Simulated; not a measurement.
# Li2HN (R3m): a soft mode frozen in, part 2 of 3

Aim: this structure of Li2HN (R3m) is to be tested for unstable modes, and one is followed downhill.

DFT LDA, scalar-relativistic, plane waves, PAW; PAW set soft_1.

So far, highest frequency on the path or at a solved wavevector (cm⁻¹): step 2 (phonons on a q mesh) 3461. Also lowest frequency on the path (cm⁻¹): step 2 -504.

### Step 5. Energy along the mode, all amplitudes (two of the runs are shown above)

An imaginary frequency means negative curvature, so the energy should fall and then rise again as anharmonic terms take over.

Numbers from this step:

| Quantity | Value |
| --- | --- |
| depth at the lowest point sampled | 1.928 meV/atom |
| largest atomic shift at that point | 0.22 Å |

Table of energy from the parent by largest shift of an atom, one sign:

| largest shift of an atom, one sign (Å) | energy from the parent (meV/atom) |
| --- | --- |
| 0.000 | 0 |
| 0.040 | -0.15 |
| 0.080 | -0.558 |
| 0.140 | -1.40 |
| 0.220 | -1.93 |
| 0.320 | 1.21 |
| 0.450 | 18.0 |

Displacement at unit largest shift by atom:

| atom | x (Å) | y (Å) | z (Å) | size |
| --- | --- | --- | --- | --- |
| Li1 | 0.06 | -0.07 | -0.02 | 0.09 |
| Li2 | -0.04 | -0.02 | 0.04 | 0.06 |
| Li3 | -0.03 | 0.09 | -0.02 | 0.09 |
| Li4 | -0.02 | -0.13 | -0.02 | 0.14 |
| Li5 | 0.14 | 0.08 | 0.03 | 0.16 |
| Li6 | -0.12 | 0.05 | -0.02 | 0.13 |
| H7 | -0.67 | 0.75 | -0.02 | 1.00 |
| H8 | 0.35 | 0.20 | 0.04 | 0.41 |
| H9 | 0.31 | -0.95 | -0.02 | 1.00 |
| N10 | 0.04 | -0.03 | -0.02 | 0.05 |
| N11 | -0.03 | -0.02 | 0.04 | 0.06 |
| N12 | 0.00 | 0.05 | -0.02 | 0.05 |

The lowest of the steps tried is at 0.22 Å, 1.93 meV/atom below the parent; the bottom of the well need not coincide with a step.

### Step 6. Relaxation from the frozen mode

Starting from the lowest point found, all atoms and the cell are let go, so that strain and other modes of the same symmetry can join in.

Contents of input.yaml:

```yaml
crystal:
  lattice:
    - [-1.7489187373, -1.0097387038, -2.928737337]
    - [-3.4978374746, -2.0194774076, 2.928737337]
    - [-5.246756212, 3.0292161113, 0.0]
  atoms:
    - { symbol: Li, position: [0.1014171233, 0.9508855937, 0.6630294809] }
    - { symbol: Li, position: [0.7654753122, 0.6195298845, 0.3333332813] }
    - { symbol: Li, position: [0.4311132335, 0.2805817696, 0.0036372378] }
    - { symbol: Li, position: [0.1815236183, 0.4169683983, 0.6621959821] }
    - { symbol: Li, position: [0.8346578592, 0.0739166007, 0.3333332694] }
    - { symbol: Li, position: [0.5103860734, 0.745830908, 0.0044707486] }
    - { symbol: H, position: [0.473770359, 0.7434535092, 0.7077050794] }
    - { symbol: H, position: [0.1355441682, 0.4099921496, 0.3333339204] }
    - { symbol: H, position: [0.8481422126, 0.1178252581, 0.958962489] }
    - { symbol: "N", position: [0.7212019965, 0.6396466293, 0.6649124217] }
    - { symbol: "N", position: [0.3859922322, 0.3091400469, 0.3333333082] }
    - { symbol: "N", position: [0.052781058, 0.971225758, 0.0017542701] }
kpoints:
  mp_grid: { grid: [6, 6, 6] }
hamiltonian:
  xc: lda
  pseudopotentials: { kind: paw, paw: { folder: soft_1 }, xc_functional: pbe }
scf:
  occupations: { method: fixed }
output:
  forces: true
  stress: true
  eigenvalues: true
relax:
  adjacent_minimum: "off"
  f_tol: 0.002
  max_steps: 120
  cell: { stress_tol: 0.03 }
```

Started as:

```
$ dft run input.yaml --threads 4 --pin off --max-ram 10240MiB --backend cpu --events-out ev --progress --plain --runs-dir out
```

Numbers of over 12 decimals in the logs are rounded to 6 here.

Log:

```text
[...]
Crystal: 12 atoms, lattice volume = 93.096 Å³
Basis set: ecut = 420 eV, 1821 PW (Γ)
Bands: 30, of which v1, the nominal top of the filled ones, is band 18 counted from 1 (17 counted from 0)
Symmetry: 2 space group operations
[...]
k-points: 68 of 216 (time reversal used)
[...]
SCF iter   1: F=—  HF=-2385.930553 eV  |F-HF|=—  |Δ(HF+E_count)|=         —  Δρ=7.09e-2  dr2=5.94e0  ethr=3.10e-3  ⟨swp⟩=4.5  Hψ=7267  notcnv=0  defer=561
[...]
SCF iter   8: F=-2384.387169 eV  HF=-2384.387169 eV  |F-HF|=1.80e-8  |Δ(HF+E_count)|=   9.41e-7  Δρ=8.60e-6  dr2=6.69e-8  ethr=2.78e-10  ⟨swp⟩=9.6  Hψ=12545  notcnv=0
SCF 1 converged in 8 iterations: F = -2384.387169 eV  dr2 = 6.69e-8
[...]
relax step   1: F+E_penalty+E_count = -2384.38716895 eV  Δ(F+E_penalty+E_count) = +0.000e0 eV  max|allowed force component| = 8.437e-1 eV/Å  Δτ_max = 0.0000 Å  P = -1.085 GPa  Ω = 93.096 Å³  (8 SCF iters, dr2 threshold 1.00e-7 eV, accepted)
Crystal: 12 atoms, lattice volume = 92.951 Å³
Basis set: ecut = 420 eV, 1817 PW (Γ)
[...]
iter 1 solved again at ethr=2.65e-5 eV; its pass at ethr=3.10e-3 eV (dr2=9.55e-3 eV) is discarded
[...]
SCF iter   6: F=-2384.428177 eV  HF=-2384.428177 eV  |F-HF|=2.32e-8  |Δ(HF+E_count)|=   1.06e-6  Δρ=1.38e-5  dr2=1.34e-7  ethr=3.33e-9  ⟨swp⟩=4.0  Hψ=8105  notcnv=0
SCF 2 converged in 6 iterations: F = -2384.428177 eV  dr2 = 1.34e-7
relax step   2: F+E_penalty+E_count = -2384.42817673 eV  Δ(F+E_penalty+E_count) = -4.101e-2 eV  max|allowed force component| = 3.509e-1 eV/Å  Δτ_max = 0.0296 Å  P = -0.470 GPa  Ω = 92.951 Å³  energy of the carried Pulay correction = +2.750e-4 eV  (6 SCF iters, dr2 threshold 1.20e-6 eV, accepted)
Crystal: 12 atoms, lattice volume = 92.542 Å³
Basis set: ecut = 420 eV, 1809 PW (Γ)
[...]
SCF iter   7: F=-2384.493688 eV  HF=-2384.493688 eV  |F-HF|=4.29e-9  |Δ(HF+E_count)|=   2.73e-7  Δρ=6.35e-6  dr2=2.37e-8  ethr=3.33e-9  ⟨swp⟩=4.8  Hψ=6026  notcnv=0
SCF 3 converged in 7 iterations: F = -2384.493688 eV  dr2 = 2.37e-8
[...]
relax step   3: F+E_penalty+E_count = -2384.49368804 eV  Δ(F+E_penalty+E_count) = -6.551e-2 eV  max|allowed force component| = 3.090e-1 eV/Å  Δτ_max = 0.0839 Å  P = +0.285 GPa  Ω = 92.542 Å³  energy of the carried Pulay correction = +1.053e-3 eV  (7 SCF iters, dr2 threshold 1.20e-6 eV, accepted)
[... from here on, the SCF cycles and remarks between the steps are left out ...]
relax step   4: F+E_penalty+E_count = -2384.65615882 eV  Δ(F+E_penalty+E_count) = -1.625e-1 eV  max|allowed force component| = 6.399e-1 eV/Å  Δτ_max = 0.1952 Å  P = -0.617 GPa  Ω = 91.888 Å³  energy of the carried Pulay correction = +2.304e-3 eV  (7 SCF iters, dr2 threshold 1.20e-6 eV, accepted)
relax step   5: F+E_penalty+E_count = -2384.87809918 eV  Δ(F+E_penalty+E_count) = -2.219e-1 eV  max|allowed force component| = 6.416e-1 eV/Å  Δτ_max = 0.2000 Å  P = -0.876 GPa  Ω = 90.283 Å³  energy of the carried Pulay correction = +5.411e-3 eV  (7 SCF iters, dr2 threshold 1.20e-6 eV, accepted)
relax step   6: F+E_penalty+E_count = -2384.99475789 eV  Δ(F+E_penalty+E_count) = -1.167e-1 eV  max|allowed force component| = 3.759e-2 eV/Å  Δτ_max = 0.1777 Å  P = -0.110 GPa  Ω = 89.383 Å³  energy of the carried Pulay correction = +7.176e-3 eV  (7 SCF iters, dr2 threshold 1.20e-6 eV, accepted)
relax step   7: F+E_penalty+E_count = -2384.99785067 eV  Δ(F+E_penalty+E_count) = -3.093e-3 eV  max|allowed force component| = 1.482e-2 eV/Å  Δτ_max = 0.0233 Å  P = -0.045 GPa  Ω = 89.131 Å³  energy of the carried Pulay correction = +7.675e-3 eV  (5 SCF iters, dr2 threshold 4.85e-7 eV, accepted)
relax step   8: F+E_penalty+E_count = -2384.99826401 eV  Δ(F+E_penalty+E_count) = -4.133e-4 eV  max|allowed force component| = 9.080e-3 eV/Å  Δτ_max = 0.0116 Å  P = -0.026 GPa  Ω = 89.062 Å³  energy of the carried Pulay correction = +7.811e-3 eV  (6 SCF iters, dr2 threshold 6.03e-8 eV, accepted)
relax step   9: F+E_penalty+E_count = -2384.99849223 eV  Δ(F+E_penalty+E_count) = -2.282e-4 eV  max|allowed force component| = 2.047e-3 eV/Å  Δτ_max = 0.0070 Å  P = -0.010 GPa  Ω = 88.999 Å³  energy of the carried Pulay correction = +7.935e-3 eV  (5 SCF iters, dr2 threshold 1.74e-8 eV, accepted)
relax step  10: F+E_penalty+E_count = -2384.99850929 eV  Δ(F+E_penalty+E_count) = -1.706e-5 eV  max|allowed force component| = 9.703e-4 eV/Å  Δτ_max = 0.0028 Å  P = -0.001 GPa  Ω = 88.994 Å³  energy of the carried Pulay correction = +7.945e-3 eV  (7 SCF iters, dr2 threshold 2.62e-10 eV, accepted)
relax step  11: F+E_penalty+E_count = -2384.99852631 eV  Δ(F+E_penalty+E_count) = -1.702e-5 eV  max|allowed force component| = 1.007e-3 eV/Å  Δτ_max = 0.0024 Å  P = -0.002 GPa  Ω = 88.986 Å³  energy of the carried Pulay correction = +7.960e-3 eV  (7 SCF iters, accepted)
relax step  12: F+E_penalty+E_count = -2384.99610019 eV  Δ(F+E_penalty+E_count) = +2.426e-3 eV  max|allowed force component| = 9.653e-4 eV/Å  Δτ_max = 0.0000 Å  P = -0.047 GPa  Ω = 88.986 Å³  stress off target by 1.76e-1 GPa  SCF on the basis re-selected at this cell (its energy is not comparable with the rows above)  (7 SCF iters)
relax step  13: F+E_penalty+E_count = -2384.99638618 eV  Δ(F+E_penalty+E_count) = -2.860e-4 eV  max|allowed force component| = 8.359e-3 eV/Å  Δτ_max = 0.0042 Å  P = -0.012 GPa  Ω = 88.895 Å³  energy of the carried Pulay correction = +1.491e-4 eV  (5 SCF iters, dr2 threshold 7.77e-8 eV, accepted)
relax step  14: F+E_penalty+E_count = -2384.99650404 eV  Δ(F+E_penalty+E_count) = -1.179e-4 eV  max|allowed force component| = 5.995e-4 eV/Å  Δτ_max = 0.0030 Å  P = +0.001 GPa  Ω = 88.848 Å³  energy of the carried Pulay correction = +2.359e-4 eV  (6 SCF iters, dr2 threshold 4.37e-9 eV, accepted)
relax step  15: F+E_penalty+E_count = -2384.99651357 eV  Δ(F+E_penalty+E_count) = -9.530e-6 eV  max|allowed force component| = 8.412e-4 eV/Å  Δτ_max = 0.0021 Å  P = +0.001 GPa  Ω = 88.843 Å³  energy of the carried Pulay correction = +2.439e-4 eV  (7 SCF iters, accepted)
[...]
SCF iter   4: F=-2384.996324 eV  HF=-2384.996324 eV  |F-HF|=0.00e0  |Δ(HF+E_count)|=  3.62e-10  Δρ=9.62e-8  dr2=3.48e-12  ethr=1.00e-12  ⟨swp⟩=9.4  Hψ=12395  notcnv=0
SCF 16 converged in 4 iterations: F = -2384.996324 eV  dr2 = 3.48e-12
relax step  16: F+E_penalty+E_count = -2384.99632352 eV  Δ(F+E_penalty+E_count) = +1.901e-4 eV  max|allowed force component| = 8.808e-4 eV/Å  Δτ_max = 0.0000 Å  P = -0.002 GPa  Ω = 88.843 Å³  stress off target by 8.34e-3 GPa  SCF on the basis re-selected at this cell (its energy is not comparable with the rows above)  (4 SCF iters)
[...]
SCF converged after 4 iterations
Free energy (F): -2384.996324 eV
[...]
Internal energy: -2384.996324 eV  (E = F + TS)
E sigma→0 (E₀):  -2384.996324 eV
Fermi energy:    3.312780 eV
[...]
--- Forces (eV/Å), atoms counted from 1 ---
  atom   1  Li    -0.00006590    -0.00007320     0.00035384
  atom   2  Li     0.00024417     0.00014097    -0.00005020
  atom   3  Li    -0.00009635    -0.00002047     0.00035384
  atom   4  Li     0.00022714     0.00029660     0.00006039
  atom   5  Li     0.00024338     0.00014052     0.00019493
  atom   6  Li     0.00037044     0.00004841     0.00006039
  atom   7  H      0.00006632     0.00056954     0.00018918
  atom   8  H     -0.00008045    -0.00004645     0.00002158
  atom   9  H      0.00052639    -0.00022733     0.00018918
  atom  10  N     -0.00045124    -0.00075641    -0.00070593
  atom  11  N     -0.00010201    -0.00005889     0.00003934
  atom  12  N     -0.00088070    -0.00001258    -0.00070593
  max |Σ_I F_I| component: 1.18e-6 eV/Å
--- Stress (GPa, compression-positive) ---
        0.000723       0.000873      -0.003351
        0.000873      -0.000285      -0.001935
       -0.003351      -0.001935      -0.006770
  P = ⅓ Tr σ = -0.0021 GPa (-0.021 kbar)
--- Band table (eV; the first three rows and the last of 68) ---
  k-point 0: bands = [... 14 lower, 1.5170, 2.4343, 3.1251, 3.3128, 6.6371, 8.2107, 8.4681, 10.0250, ... 8 higher]
  k-point 1: bands = [... 14 lower, 1.6888, 2.4944, 2.9107, 3.1900, 6.7803, 7.5044, 9.1267, 9.7879, ... 8 higher]
  k-point 2: bands = [... 14 lower, 2.0124, 2.5246, 2.6703, 2.8764, 6.3393, 7.6444, 9.0200, 9.8691, ... 8 higher]
  k-point 67: bands = [... 14 lower, 1.5166, 1.9255, 2.4122, 2.6139, 7.9406, 8.5095, 10.1077, 10.4234, ... 8 higher]
--- Relaxed structure (14 steps of the walk, 14 accepted, 2 SCFs on fresh bases) ---
  F+E_penalty+E_count = -2384.99632352 eV   max|allowed force component| = 8.808e-4 eV/Å   (the final SCF, on the basis selected at the relaxed cell)
  cell:  # Å, volume = 88.8431 Å³
    - [-1.668761, -0.963460, -2.728109]
    - [-3.632599, -2.097282, 2.963053]
    - [-5.240437, 2.955220, 0.117472]
  atoms:
    - { symbol: Li, position: [0.190075, 0.946352, 0.646743] }
    - { symbol: Li, position: [0.799576, 0.640453, 0.333333] }
    - { symbol: Li, position: [0.503484, 0.259761, 0.019924] }
    - { symbol: Li, position: [0.190066, 0.453378, 0.646740] }
    - { symbol: Li, position: [0.799653, 0.072776, 0.333333] }
    - { symbol: Li, position: [0.503473, 0.766785, 0.019926] }
    - { symbol: H, position: [0.412813, 0.619771, 0.806940] }
    - { symbol: H, position: [0.070862, 0.356629, 0.333333] }
    - { symbol: H, position: [0.886420, 0.093378, 0.859726] }
    - { symbol: N, position: [0.692190, 0.695518, 0.655446] }
    - { symbol: N, position: [0.379094, 0.356566, 0.333333] }
    - { symbol: N, position: [0.014302, 1.017630, 0.011221] }
```

It took 49 s on 4 threads of Intel Xeon Platinum 8375C at 2.90GHz (Ice Lake), shared host; peak memory 0.68 GiB.

Step by step:

| step | energy less that of the first step (eV) | largest force component (eV/Å) | pressure (GPa) | volume (Å³) |
| --- | --- | --- | --- | --- |
| 1 | 0.0000 | 0.8437 | -1.09 | 93.10 |
| 2 | -0.0410 | 0.3509 | -0.47 | 92.95 |
| 3 | -0.1065 | 0.3090 | 0.28 | 92.54 |
| 4 | -0.2690 | 0.6399 | -0.62 | 91.89 |
| 5 | -0.4909 | 0.6416 | -0.88 | 90.28 |
| 6 | -0.6076 | 0.0376 | -0.11 | 89.38 |
| 7 | -0.6107 | 0.0148 | -0.05 | 89.13 |
| 8 | -0.6111 | 0.0091 | -0.03 | 89.06 |
| 9 | -0.6113 | 0.0020 | -0.01 | 89.00 |
| 10 | -0.6113 | 0.0010 | 0.00 | 88.99 |
| 11 | -0.6114 | 0.0010 | 0.00 | 88.99 |
| 12* | -0.6089 | 0.0010 | -0.05 | 88.99 |
| 13 | -0.6092 | 0.0084 | -0.01 | 88.89 |
| 14 | -0.6093 | 0.0006 | 0.00 | 88.85 |
| 15 | -0.6093 | 0.0008 | 0.00 | 88.84 |
| 16* | -0.6092 | 0.0009 | 0.00 | 88.84 |

Relaxation steps marked * repeat the geometry before them on a plane-wave basis chosen anew for their cell, so energy and pressure can jump there.

The run keeps the 2 symmetry operations that it works with, so distortions that break them were not tested.

| cell as run | before | after | change |
| --- | --- | --- | --- |
| a (Å) | 3.557 | 3.340 | -6.1 % |
| b (Å) | 4.989 | 5.136 | +2.9 % |
| c (Å) | 6.058 | 6.017 | -0.7 % |
| α (°) | 66.12 | 64.74 | -2.1 % |
| β (°) | 73.51 | 73.89 | +0.5 % |
| γ (°) | 91.36 | 90.00 | -1.5 % |
| volume (Å³/atom) | 7.76 | 7.40 | -4.6 % |

The atoms that moved most (Å, as changes of fractional coordinates times the final cell):

```csv
atom,dx,dy,dz,length
H9,0.545,-0.279,-0.189,0.641
H7,0.031,0.611,-0.189,0.641
H8,0.302,0.174,0.018,0.349
N10,-0.105,-0.117,0.244,0.290
N12,-0.154,-0.032,0.244,0.290
Li3,-0.130,0.022,-0.257,0.289
Li1,-0.046,-0.124,-0.257,0.289
N11,-0.161,-0.093,0.159,0.245
```

This step gave:

* pressure: -0.002111 GPa
* gap on the k-mesh: 2.431 eV
* volume per atom: 7.404 Å³

The distorted start has space group Cm; the relaxation ends in Imm2.

### Step 7. The new phase in its own primitive cell

The relaxed structure is symmetrised, reduced to its primitive cell and relaxed tightly, as its phonons need.

Contents of input.yaml:

```yaml
crystal:
  lattice:
    - [-2.5677836544, 5.1795137875, 1.6699996466]
    - [2.5677836544, -5.1795137875, 1.6699996466]
    - [2.5677836544, 5.1795137875, -1.6699996466]
  atoms:
    - { symbol: Li, position: [0.1200177881, 0.2168307186, 0.4102227063] }
    - { symbol: Li, position: [0.5105164429, 0.2266374595, 0.7161210167] }
    - { symbol: Li, position: [0.8066080123, 0.2168307186, 0.0968129305] }
    - { symbol: Li, position: [0.1200177881, 0.7097950818, 0.9031870695] }
    - { symbol: Li, position: [0.5105164429, 0.7943954262, 0.2838789833] }
    - { symbol: Li, position: [0.8066080123, 0.7097950818, 0.5897772937] }
    - { symbol: H, position: [0.8972797239, 0.1604762722, 0.7368034517] }
    - { symbol: H, position: [0.2392308411, 0.2392308411, 0.0] }
    - { symbol: H, position: [0.4236728205, 0.1604762722, 0.2631965483] }
    - { symbol: "N", position: [0.6179028436, 0.9568466933, 0.6610561503] }
    - { symbol: "N", position: [0.9309981749, 0.9309981749, 0.0] }
    - { symbol: "N", position: [0.295790543, 0.9568466933, 0.3389438497] }
kpoints:
  mp_grid: { grid: [10, 10, 10] }
hamiltonian:
  xc: lda
  pseudopotentials: { kind: paw, paw: { folder: soft_1 }, xc_functional: pbe }
scf:
  occupations: { method: fixed }
output:
  forces: true
  stress: true
  eigenvalues: true
relax:
  adjacent_minimum: "off"
  f_tol: 0.001
  max_steps: 60
  cell: { stress_tol: 0.01 }
```

Log:

```text
[...]
- { symbol: Li, position: [0.510478, 0.794323, 0.283845] }
    - { symbol: Li, position: [0.806617, 0.709831, 0.589802] }
    - { symbol: H, position: [0.897289, 0.160492, 0.736797] }
    - { symbol: H, position: [0.239273, 0.239273, 0] }
    - { symbol: H, position: [0.423695, 0.160492, 0.263203] }
    - { symbol: N, position: [0.617879, 0.956828, 0.661051] }
    - { symbol: N, position: [0.930999, 0.930999, 0] }
    - { symbol: N, position: [0.295778, 0.956828, 0.338949] }
[key lines of the parts left out:]
SCF converged after 4 iterations
Free energy (F): -2384.996500 eV
Fermi energy:    3.312655 eV
P = ⅓ Tr σ = -0.0017 GPa (-0.017 kbar)
```

Wall time 39 s (4 threads); peak memory 0.85 GiB; 2.6 min of CPU time.

Little changed from the start: no atom moved by 0.005 Å and no cell edge by 0.1 %.

Numbers from this step:

| Item | Value |
| --- | --- |
| pressure | -0.001719 GPa |
| gap on the k-mesh | 2.432 eV |
| volume per atom | 7.403 Å³ |
| direct gap on mesh | 3.230 eV |

The largest force component left is 0.80 meV/Å and the pressure is -0.002 GPa, within the tolerances set. The cell now holds 7.40 Å³/atom.

[end of part 2 of 3]

[Logs are printed without paths, hosts, clocks, repeated set-up lines and the standing remarks that a program may print on its own settings, such as how far it seeks lower states.]

[Hosts, paths, dates, database ids (printed as entryN), source tags and the programs' standing remarks are cut or masked in the printed files.]
